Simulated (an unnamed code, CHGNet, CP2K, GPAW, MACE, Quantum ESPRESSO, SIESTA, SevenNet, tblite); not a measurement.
**Running MgAl2C2 (P-3m1) (90 atoms) with SIESTA**

Aim: run MgAl2C2 (P-3m1) (90 atoms) in SIESTA and see how near its forces come to a plane-wave reference.

Program: SIESTA 5.4.2. Level of theory: the method is named at each step. Results are calculated unless marked as measured.

## Step 1: The starting structure

The cell holds 90 atoms: 18 Mg, 36 Al and 36 C. Cell: a = 10.131 Å, b = 10.131 Å, c = 11.634 Å, α = 90.0°, β = 90.0°, γ = 120.0°. It derives from MgAl2C2 (P-3m1), repeated 3×3×2. MgAl2C2, space group P-3m1, structure from the Crystallography Open Database, 3 x 3 x 2 conventional cells; every coordinate displaced by a Gaussian of 0.01 Å. Then every atom was moved at random, 0.05 Å r.m.s. a Cartesian component.

The yardstick, on the same geometry:

* method: Kohn-Sham DFT, PBE, PAW, plane waves (unnamed code); cutoff 420 eV, Γ point, fermi-dirac smearing of 0.05 eV; PAW set soft_2
* r.m.s. force component: 1.39 eV/Å
* longest force: 4.947 eV/Å
* pressure: 3.651 GPa
* gap (highest filled to lowest empty level): 1.826 eV
* SCF cycles: 8
* time: 9.1 s on 4 threads of Arm Neoverse V2, shared host
* CPU time: 34 s

## Step 2: PBE, DZP, shift 0.01 Ry, mesh 500 Ry

Method: Kohn-Sham DFT, PBE, PseudoDojo 0.4.1 norm-conserving pseudopotentials (converted to PSML), numerical atomic orbitals (DZP), diagonalisation.

The .psml files are PseudoDojo norm-conserving potentials that we converted to this format, checked against plane waves on the same files for H, C, O, Si, Ge and Ca alone.

Contents of input.fdf:

```
SystemLabel cell
NumberOfAtoms 90
NumberOfSpecies 3
%block ChemicalSpeciesLabel
  1 12 Mg
  2 13 Al
  3 6 C
%endblock ChemicalSpeciesLabel
LatticeConstant 1.0 Ang
%block LatticeVectors
  10.13100 0.00000 0.00000
  -5.06550 8.77370 0.00000
  0.00000 0.00000 11.63400
%endblock LatticeVectors
PAO.BasisSize DZP
PAO.EnergyShift 0.01 Ry
XC.Functional GGA
XC.Authors PBE
MeshCutoff 500 Ry
%block kgrid_Monkhorst_Pack
  1 0 0 0.0
  0 1 0 0.0
  0 0 1 0.0
%endblock kgrid_Monkhorst_Pack
SolutionMethod diagon
OccupationFunction FD
ElectronicTemperature 580 K
SCF.Mixer.Method Pulay
SCF.Mixer.Weight 0.05
SCF.Mixer.History 8
SCF.Mix Hamiltonian
MaxSCFIterations 300
SCF.DM.Tolerance 1e-04
SCF.H.Tolerance 1.0e-3 eV
WriteForces T
Write.HirshfeldPop T
Write.VoronoiPop T
Write.DM F
Write.H F
XML.Write F
AtomicCoordinatesFormat Fractional
%block AtomicCoordinatesAndAtomicSpecies
  0.00131 0.99515 0.00119 1
  0.11553 0.21942 0.18463 2
  0.23121 0.11625 0.31749 2
  0.10720 0.21629 0.37481 3
  0.21734 0.11656 0.12707 3
  0.99653 0.00601 0.49577 1
  0.10679 0.22520 0.68624 2
  0.22095 0.11450 0.80952 2
  0.11056 0.22028 0.87648 3
  0.21998 0.09898 0.63394 3
  0.99991 0.33203 0.99667 1
  0.11245 0.55194 0.17732 2
  0.21768 0.43824 0.31121 2
  0.11679 0.55070 0.37175 3
  0.21685 0.43925 0.13315 3
  0.00712 0.33418 0.50423 1
  0.11970 0.55634 0.68721 2
  0.21719 0.42832 0.81008 2
  0.11515 0.56450 0.85746 3
  0.21916 0.44229 0.63061 3
  0.00535 0.67446 0.00568 1
  0.11077 0.89981 0.19352 2
  0.22213 0.77716 0.30765 2
  0.11552 0.89089 0.37244 3
  0.22890 0.79115 0.13065 3
  0.00422 0.66397 0.49419 1
  0.11302 0.88525 0.69117 2
  0.21519 0.77945 0.81025 2
  0.10948 0.88938 0.87783 3
  0.22730 0.77310 0.63996 3
  0.33241 0.00097 0.99828 1
  0.43641 0.21531 0.18612 2
  0.55971 0.10520 0.31297 2
  0.44335 0.22359 0.37009 3
  0.55439 0.10992 0.13968 3
  0.33150 0.01142 0.50368 1
  0.44012 0.21759 0.68534 2
  0.56197 0.11175 0.80812 2
  0.43603 0.22481 0.86452 3
  0.55604 0.11458 0.63458 3
  0.32845 0.32855 0.99822 1
  0.43984 0.55859 0.17901 2
  0.54991 0.44104 0.31411 2
  0.44652 0.56016 0.37000 3
  0.56057 0.44853 0.13774 3
  0.33230 0.33531 0.49847 1
  0.45028 0.56120 0.68340 2
  0.54943 0.44434 0.81340 2
  0.44452 0.54664 0.87412 3
  0.55597 0.44772 0.63264 3
  0.33076 0.66762 0.99058 1
  0.44878 0.88518 0.18174 2
  0.56250 0.77339 0.30716 2
  0.45535 0.89544 0.37238 3
  0.55107 0.77553 0.12896 3
  0.33825 0.66297 0.49220 1
[... 30 atom lines left out ...]
  0.77931 0.89211 0.69074 2
  0.88932 0.78124 0.81421 2
  0.78783 0.89524 0.85995 3
  0.89427 0.78135 0.63155 3
%endblock AtomicCoordinatesAndAtomicSpecies
```

On the command line:

```sh
> OMP_NUM_THREADS=1 mpirun -np 2 siesta < input.fdf > output.txt
```

Log:

```text
Version         : 5.4.2
reinit: System Name:
reinit: System Label: cell
initatom: Reading input for the pseudopotentials and atomic orbitals ----------
Species number:   1 Atomic number:   12 Label: Mg
Species number:   2 Atomic number:   13 Label: Al
Species number:   3 Atomic number:    6 Label: C
Ground state valence configuration (from tables):   3s02  3p00  3d00  4f00
Ground state valence configuration (from tables):   3s02  3p01  3d00  4f00
Ground state valence configuration (from tables):   2s02  2p02  3d00  4f00
---- Processing specs for species: Mg
GGA--PBE XC_GGA_X_PBE--XC_GGA_C_PBE pb
Semicore shell(s) with  8 electrons included in the valence for Mg
---- Processing specs for species: Al
GGA--PBE XC_GGA_X_PBE--XC_GGA_C_PBE pb
---- Processing specs for species: C
GGA--PBE XC_GGA_X_PBE--XC_GGA_C_PBE pb
Semicore shell(s): 2s 2p
Fallback to non-perturbative polarization scheme for Mg
Please see the manual if this is not desired in principle
Mg pseudopotential only contains V_ls up to l=1 -- lmxkb reset.
Al pseudopotential only contains V_ls up to l=2 -- lmxkb reset.
C pseudopotential only contains V_ls up to l=1 -- lmxkb reset.
Using PAO.SplitTailNorm
%block ChemicalSpeciesLabel
    1   12 Mg                      # Species index, atomic number, species label
    2   13 Al                      # Species index, atomic number, species label
    3    6 C                       # Species index, atomic number, species label
%endblock ChemicalSpeciesLabel
%block PAO.Basis                 # Define Basis set
Mg                    4                    # Species label, number of l-shells
 n=2   0   1                         # n, l, Nzeta
   2.332
   1.000
 n=3   0   2                         # n, l, Nzeta
   7.124      5.248
   1.000      1.000
 n=2   1   1                         # n, l, Nzeta
   2.593
   1.000
 n=3   1   1                         # n, l, Nzeta
   7.124
   1.000
Al                    2                    # Species label, number of l-shells
 n=3   0   2                         # n, l, Nzeta
   6.130      4.449
[...]
n=3   1   2 P   1                   # n, l, Nzeta, Polarization, NzetaPol
[...]
C                     2                    # Species label, number of l-shells
 n=2   0   2                         # n, l, Nzeta
[...]
n=2   1   2 P   1                   # n, l, Nzeta, Polarization, NzetaPol
   5.436      3.692
   1.000      1.000
%endblock PAO.Basis
coor:   Atomic-coordinates input format  =     Fractional
siesta: System type = bulk
initatomlists: Number of atoms, orbitals, and projectors:     90  1098  1080
siesta: ******************** Simulation parameters ****************************
Total number of electrons:   432.000000
Total ionic charge:   432.000000
 Kpoints in:            1 . Kpoints trimmed:            1
siesta: k-grid: Number of k-points = 1
siesta: k-points from Monkhorst-Pack grid
siesta: k-cutoff (effective) =     5.065 Ang
siesta: k-point supercell and displacements
siesta: k-grid:     1     0     0      0.000
siesta: k-grid:     0     1     0      0.000
siesta: k-grid:     0     0     1      0.000
                     ====================================
                        Single-point calculation
                     ====================================
outcell: Unit cell vectors (Ang):
       10.131000    0.000000    0.000000
       -5.065500    8.773700    0.000000
        0.000000    0.000000   11.634000
outcell: Cell vector modules (Ang)   :   10.131000   10.130997   11.634000
outcell: Cell angles (23,13,12) (deg):     90.0000     90.0000    120.0000
outcell: Cell volume (Ang**3)        :   1034.1039
Gamma-point calculation with multiply-connected orbital pairs
Gamma-point calculation with multiply-connected orbital pairs
Folding of H and S implicitly performed
Folding of H and S implicitly performed
new_DM -- step:     1
Initializing Density Matrix...
Attempting to read DM from file... Failed...
DM filled with atomic data:
InitMesh: MESH = 120 x 120 x 160 = 2304000
InitMesh: Mesh cutoff (required, used) =   500.000   517.010 Ry
stepf: Fermi-Dirac step function
        iscf     Eharris(eV)        E_KS(eV)     FreeEng(eV)     dDmax    Ef(eV) dHmax(eV)
   scf:    1   -36721.582161   -37143.354219   -37143.354219  1.778746 -5.500747  9.484652
   scf:    2   -37178.426188   -37161.276933   -37161.276933  0.017195 -5.754538  8.461426
   scf:    3   -37242.423409   -37217.398512   -37217.398512  0.130805 -4.776341  4.414627
[...]
scf:   17   -37219.112503   -37219.112503   -37219.112503  0.000053 -4.736591  0.001158
   scf:   18   -37219.112503   -37219.112503   -37219.112503  0.000023 -4.736636  0.000978
SCF Convergence by DM+H criterion
max |DM_out - DM_in|         :     0.0000226249
max |H_out - H_in|      (eV) :     0.0009780693
SCF cycle converged after 18 iterations
Using DM_out to compute the final energy and forces
siesta: E_KS(eV) =           -37219.1125
siesta: E_KS - E_eggbox =    -37219.1125
siesta: Atomic forces (eV/Ang):
     1   -0.267864    0.166636   -0.266652
     2   -1.806413   -0.430627   -2.028923
     3   -1.308734   -0.232241    3.320610
[...]
89   -1.388275   -0.153690   -0.044916
    90   -0.493241   -0.223310    1.430489
----------------------------------------
   Tot    0.205993   -0.021393    0.072676
----------------------------------------
   Max    4.837668
   Res    1.438862    sqrt( Sum f_i^2 / 3N )
----------------------------------------
   Max    4.837668    constrained
Stress tensor Voigt[x,y,z,yz,xz,xy] (kbar):      -82.17      -87.88      -33.61       -2.34        2.99        1.05
(Free)E + p*V (eV/cell)   -37175.2954
Target enthalpy (eV/cell)   -37219.1125
siesta: Program's energy decomposition (eV):
siesta: Ebs     =    -11284.734091
siesta: Eions   =     50861.504085
siesta: Ena     =      7644.395575
siesta: Ekin    =     21416.591308
siesta: Enl     =     -8549.776134
siesta: DEna    =       187.867194
siesta: DUscf   =        40.501137
siesta: Ex      =     -6547.266919
siesta: Ec      =      -549.920579
siesta: Exc     =     -7097.187498
siesta: Eharris =    -37219.112503
siesta: Etot    =    -37219.112503
siesta: FreeEng =    -37219.112503
siesta: Final energy (eV):
siesta:  Band Struct. =  -11284.734091
siesta:       Kinetic =   21416.591308
siesta:       Hartree =   12210.809026
siesta:         Exch. =   -6547.266919
siesta:         Corr. =    -549.920579
siesta:   Exch.-corr. =   -7097.187498
siesta:  Ion-electron =  -48650.659919
siesta:       Ion-ion =  -15098.665419
siesta:         Total =  -37219.112503
siesta:         Fermi =      -4.736636
siesta: Stress tensor (static) (eV/Ang**3):
siesta:    -0.051283    0.000656    0.001865
siesta:     0.000655   -0.054853   -0.001462
siesta:     0.001865   -0.001462   -0.020980
siesta: Cell volume =       1034.103851 Ang**3
siesta: Pressure (static):
siesta:                Solid            Molecule  Units
siesta:           0.00046149          0.00032708  Ry/Bohr**3
siesta:           0.04237207          0.03003156  eV/Ang**3
siesta:          67.88753904         48.11585716  kBar
    Orbital volume contribution        =          68.985736 eV
    (Free)E + p_basis*V_orbitals       =      -37150.126767 eV
    (Free)Eharris+ p_basis*V_orbitals  =      -37150.126767 eV
Hirshfeld Atomic Populations:
Atom #   charge [q] valence [e]  Species
     1     0.357592    9.642408  Mg
     2     0.158959    2.841041  Al
     3     0.144238    2.855762  Al
     4    -0.331579    4.331579  C
     5    -0.332113    4.332113  C
     6     0.354471    9.645529  Mg
     7     0.157086    2.842914  Al
[...]
9    -0.322998    4.322998  C
[...]
11     0.366763    9.633237  Mg
[...]
--------------------
 Total     0.000014
Voronoi Atomic Populations:
Atom #   charge [q] valence [e]  Species
[...]
81     0.509099    9.490901  Mg
[...]
86     0.497930    9.502070  Mg
    87     0.277504    2.722496  Al
    88     0.272197    2.727803  Al
    89    -0.529824    4.529824  C
    90    -0.531469    4.531469  C
--------------------
 Total     0.000014
```

Banners, paths, timers and routine set-up lines are dropped from the logs unmarked, and long logs keep their key lines alone; longer cuts are marked.

Against the reference:

```yaml
r_m_s_force_component: 1.439 eV/Å
r_m_s_difference_of_force_components: 105.3 meV/Å
longest_difference_of_force_vectors: 307.7 meV/Å
force_difference_over_r_m_s_force: 7.575 %
slope_of_forces_against_the_reference_s: 1.033
correlation_of_force_components: 0.9978
spacing_of_highest_filled_and_lowest_empty_level: 1.728 eV
gap_difference: -0.0978 eV
pressure: 6.789 GPa
pressure_difference: 3.137 GPa
```

Length of the force difference by element (eV/Å):

```
element  atoms   mean  most
     Al     36   0.19  0.31
      C     36   0.20  0.25
     Mg     18  0.085  0.14
```

Levels nearest the highest filled one (eV from it): -0.82, -0.71, -0.70, -0.67, -0.57, -0.53, -0.50, -0.47, -0.18, -0.17, 0.00, 0.00, 1.73, 1.78, 2.12, 2.21, 2.29, 2.31, 2.37, 2.38, 2.44, 2.48, 2.51, 2.54.

The surroundings of Mg46, picked at random, nearest first, numbered as they follow in the input and with coordinates relative to it.

```
atom      x      y      z  distance (Å)  bonds  Hirshfeld charge (e)     Fx     Fy  Fz (eV/Å)
Mg46   0.00   0.00   0.00          0.00      6                  0.36   0.17   0.05       0.23
  C4  -1.68  -1.04  -1.44          2.44      7                 -0.33   0.11   0.47      -1.88
 C34   1.69  -0.98  -1.49          2.46      7                 -0.34   0.21  -0.35      -1.02
 C20  -1.69   0.94   1.54          2.47      7                 -0.33   0.91  -0.31       1.00
 C44   0.02   1.97  -1.49          2.48      7                 -0.34  -0.16  -0.82      -1.61
 C50   1.70   0.99   1.56          2.51      7                 -0.34  -0.18  -0.52       0.85
 C10   0.06  -2.07   1.58          2.61      7                 -0.33  -0.69   1.39       0.84
 Al3   0.09  -1.92  -2.11          2.85      4                  0.14  -1.31  -0.23       3.32
Al43   1.67   0.93  -2.14          2.87      4                  0.15   0.93   0.92       2.31
Al13  -1.68   0.90  -2.18          2.90      4                  0.15   0.35   0.44       3.18
Al47   0.05   1.98   2.15          2.93      4                  0.16  -0.73  -0.90      -2.15
Al37   1.69  -1.03   2.17          2.94      4                  0.16   0.09   1.05      -2.15
 Al7  -1.73  -0.97   2.18          2.95      4                  0.16   1.97  -0.91      -4.53
```

Forces lie 7.6 % from the reference's.

## Step 3: PBE, DZ, shift 0.01 Ry, mesh 500 Ry

Method: Kohn-Sham DFT, PBE, PseudoDojo 0.4.1 norm-conserving pseudopotentials (converted to PSML), numerical atomic orbitals (DZ), diagonalisation.

input.fdf: that of step 2 with these lines changed.

```diff
@@ -14,3 +14,3 @@
 %endblock LatticeVectors
-PAO.BasisSize DZP
+PAO.BasisSize DZ
 PAO.EnergyShift 0.01 Ry
```

Log:

```text
Version         : 5.4.2
reinit: System Name:
reinit: System Label: cell
initatom: Reading input for the pseudopotentials and atomic orbitals ----------
Species number:   1 Atomic number:   12 Label: Mg
Species number:   2 Atomic number:   13 Label: Al
Species number:   3 Atomic number:    6 Label: C
Ground state valence configuration (from tables):   3s02  3p00  3d00  4f00
[... lines left out ...]
SCF Convergence by DM+H criterion
[... lines left out ...]
SCF cycle converged after 20 iterations
[... lines left out ...]
   Max    5.736337
[... lines left out ...]
   Max    5.736337    constrained
Stress tensor Voigt[x,y,z,yz,xz,xy] (kbar):     -125.23     -132.00     -116.42       -1.76        3.12        1.30
[... lines left out ...]
siesta: FreeEng =    -37184.319906
[... lines left out ...]
siesta:         Fermi =      -4.245257
[... lines left out ...]
siesta:         124.54947842         73.61819776  kBar
[... lines left out ...]
    (Free)E + p_basis*V_orbitals       =      -37138.973380 eV
    (Free)Eharris+ p_basis*V_orbitals  =      -37138.973380 eV
Hirshfeld Atomic Populations:
Atom #   charge [q] valence [e]  Species
     1     0.345873    9.654127  Mg
     2     0.166686    2.833314  Al
     3     0.154198    2.845802  Al
     4    -0.336142    4.336142  C
     5    -0.332611    4.332611  C
     6     0.343131    9.656869  Mg
     7     0.165189    2.834811  Al
[...]
9    -0.324403    4.324403  C
[...]
11     0.362700    9.637300  Mg
[...]
--------------------
 Total     0.000006
Voronoi Atomic Populations:
Atom #   charge [q] valence [e]  Species
[...]
81     0.513394    9.486606  Mg
[...]
86     0.500769    9.499231  Mg
    87     0.275109    2.724891  Al
    88     0.270546    2.729454  Al
    89    -0.529672    4.529672  C
    90    -0.533755    4.533755  C
--------------------
 Total     0.000006
```

Numbers from this run, and their distance from the reference:

| Property | Result |
| --- | --- |
| r.m.s. force component | 1.663 eV/Å |
| r.m.s. difference of force components | 515 meV/Å |
| longest difference of force vectors | 1355 meV/Å |
| force difference over r.m.s. force | 37.05 % |
| slope of forces against the reference's | 1.147 |
| correlation of force components | 0.9587 |
| gap (highest filled to lowest empty level) | 2.012 eV |
| gap difference | 0.186 eV |
| pressure | 12.45 GPa |
| pressure difference | 8.804 GPa |

This is a coarse setting, run to see what it loses.

Against the first run (7.6 %), the force difference from the reference is 37 %, with 684 basis functions against 1098: the smaller basis costs accuracy.

## Step 4: Side by side

Differences are against the plane-wave reference, forces as r.m.s. over components; share is that over the reference's r.m.s. force, slope the least-squares factor from reference forces to these. Total energies of different programs have different zeros and aren't compared.

```
                                                run  Δ force, r.m.s. (meV/Å)  share (%)  slope  Δ pressure (GPa)  Δ gap (eV)  cores  CPU time  memory (GiB)
                                          reference                        -          -      -                 -           -      4      34 s           1.2
        SIESTA PBE, DZP, shift 0.01 Ry, mesh 500 Ry                      105       7.58  1.033              3.14     -0.0978      2         -             -
SIESTA PBE, DZ, shift 0.01 Ry, mesh 500 Ry (coarse)                      515       37.1  1.147              8.80       0.186      2         -             -
```

Rows marked coarse were listed beforehand as settings not expected to be converged; some can still land near the reference.

CPU time is summed over cores on a shared host, where runs went side by side, so it is rough.

## Step 5: Summary of results

- nearest in forces: SIESTA PBE, DZP, shift 0.01 Ry, mesh 500 Ry, 7.6 %

**Reading.** The PBE run in local orbitals, coarse settings apart, differs by 7.6 % (SIESTA PBE, DZP, shift 0.01 Ry, mesh 500 Ry); basis, grid and potentials can all enter. Runs with settings chosen to be coarse differ by 37 % (SIESTA PBE, DZ, shift 0.01 Ry, mesh 500 Ry), their programs' other errors included. At the same functional, gaps differ from the reference's 1.83 eV by between -0.10 and +0.19 eV. These are spacings on the run's k-points, which needn't hold the band edges. In pressure, SIESTA PBE, DZ, shift 0.01 Ry, mesh 500 Ry misses by +8.8 GPa, at the same functional. The reference's stress is far from hydrostatic: its diagonal is 5.5, 6.0, -0.6 GPa, compression counted positive. The published positions, changed by the recipe (random displacements or longer bonds to H), lie far from the minimum at this level of theory. The reference's pressure of 3.7 GPa belongs to a cell and atoms that aren't relaxed at this level. The electronic-structure runs sample only Γ, in a cell whose shortest periodic width is 9 Å.

[Also dropped from logs without a mark: logging warnings of Python, and SIESTA's first energy breakdown and zero terms.]

[Logs are printed without paths, hosts, clocks, repeated set-up lines and the standing remarks that a program may print on its own settings, such as how far it seeks lower states.]

[Hosts, paths, dates, database ids (printed as entryN), source tags and the programs' standing remarks are cut or masked in the printed files.]

[In the cut log the line «Semicore shell(s)» belongs to another species than the heading above it.]

[This study's Quantum ESPRESSO runs used version 7.5.]
